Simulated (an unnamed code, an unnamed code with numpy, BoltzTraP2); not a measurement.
## GaP: electron mobility, acoustic against temperature, fitted and tested on a withheld row

System: GaP, 1 Ga and 1 P in the cell, space group F-43m. Cell as run: a = 3.854, b = 3.854, c = 3.854 Å, angles 60.0, 60.0, 60.0°, 2 atoms. From the study “What limits the mobility in GaP”.

Method: DFT LDA, scalar-relativistic, plane waves, PAW (unnamed code). Settings shared by all rows: cutoff 420 eV. The relaxation-time mobilities include in-scattering, computed again from the inputs after a first pass without it. The continuum model cannot tell whether a carrier traps itself on a few atoms, as holes do in many halides and oxides. Two models stand side by side: the polaron model dresses the carrier and counts polar modes alone, while the relaxation-time model keeps the bare mass and adds acoustic and impurity scattering, so their mobilities need not agree. Hellwarth's formula also reads low where kT is well under the phonon energy, by about 3kT/2ħω. These are closed-form models on parabolic, isotropic bands, good for trends.

Models at n = N_ionised = 1e16 cm^-3; no intervalley or optical deformation scattering.

Computed values, one withheld:

```csv
temperature (K),"electron mobility, acoustic (cm²/Vs)"
100,20400
150,11100
200,7200
300,3920
400,?
500,1820
700,1100
```

**Question.** Choose a law, fit it, and give the withheld electron mobility, acoustic (temperature = 400 K).

**Law.** Phonon-limited mobilities often follow a power of the temperature over a limited range, a straight line of ln μ against ln T. Only rows from 200 K up are used. In symbols, ln μ = c0 + c1 ln T, with electron mobility, acoustic in cm²/Vs.

**Fit.** Least squares on 4 rows: the means are 5.94195 for ln T and 7.91632 for ln μ; the sums about the means are Sxx = 0.916402 and Sxy = -1.37456. So c1 = Sxy/Sxx = -1.5 and c0 = 7.91632 − c1 × 5.94195 = 16.829.

```
temperature (K)    ln T    ln μ  computed     fit  computed − fit
            200  5.2983  8.8818      7200  7197.9             2.1
            300  5.7038  8.2738      3920  3917.9             2.1
            500  6.2146  7.5066      1820  1820.9            -0.9
            700  6.5511  7.0031      1100  1099.2             0.8
```

The exponent is c1 = -1.5, so μ goes as T^-1.5 over this range. This recovers the T^(−3/2) law that the deformation-potential formula has built in.

**Prediction.** At temperature = 400 K, ln T = 5.9915, the fit gives ln μ = 7.8418, so the law predicts 2544.7 cm²/Vs. The computed value is 2550 cm²/Vs, 5.3 above the prediction (0.2 % of it). The row lies between fitted rows, so this is an interpolation.

Wall times in the study that this comes from, which may hold more runs than are used here (LDA, GaP, 2 atoms), all on 4 threads of Arm Neoverse V2, shared host:

| program | run | k-mesh | cutoff | dense mesh | runs | wall time |
| --- | --- | --- | --- | --- | --- | --- |
| unnamed code | SCF | 6×6×6 | 420 eV | – | 1 | 0.39 s |
| unnamed code | SCF | 8×8×8 | 420 eV | – | 1 | 0.64 s |
| unnamed code | SCF, dense-mesh levels and bands, from a saved state | 8×8×8 | 420 eV | 20×20×20 | 1 | 3.1 s |
| unnamed code | SCF and states at listed k-points, from a saved state | 8×8×8 | 420 eV | – | 3 | 0.8 to 2.5 s each |
| BoltzTraP2 | BoltzTraP2 interpolation and integration | – | – | 20×20×20 | 1 | 6.5 s |
| unnamed code | SCF and states at listed k-points | 8×8×8 | 420 eV | – | 4 | 0.86 to 1.4 s each |
| unnamed code | relaxation of atoms and states at listed k-points | 8×8×8 | 420 eV | – | 2 | 3.9 to 4.1 s each |
| unnamed code | DFPT phonons | 8×8×8 | 420 eV | – | 1 | 11 s |

[Launcher and loader lines and one remark on files are left out of these logs.]

[Logs are printed without paths, hosts, clocks, repeated set-up lines and the standing remarks that a program may print on its own settings, such as how far it seeks lower states.]

[Hosts, paths, dates, database ids (printed as entryN), source tags and the programs' standing remarks are cut or masked in the printed files.]
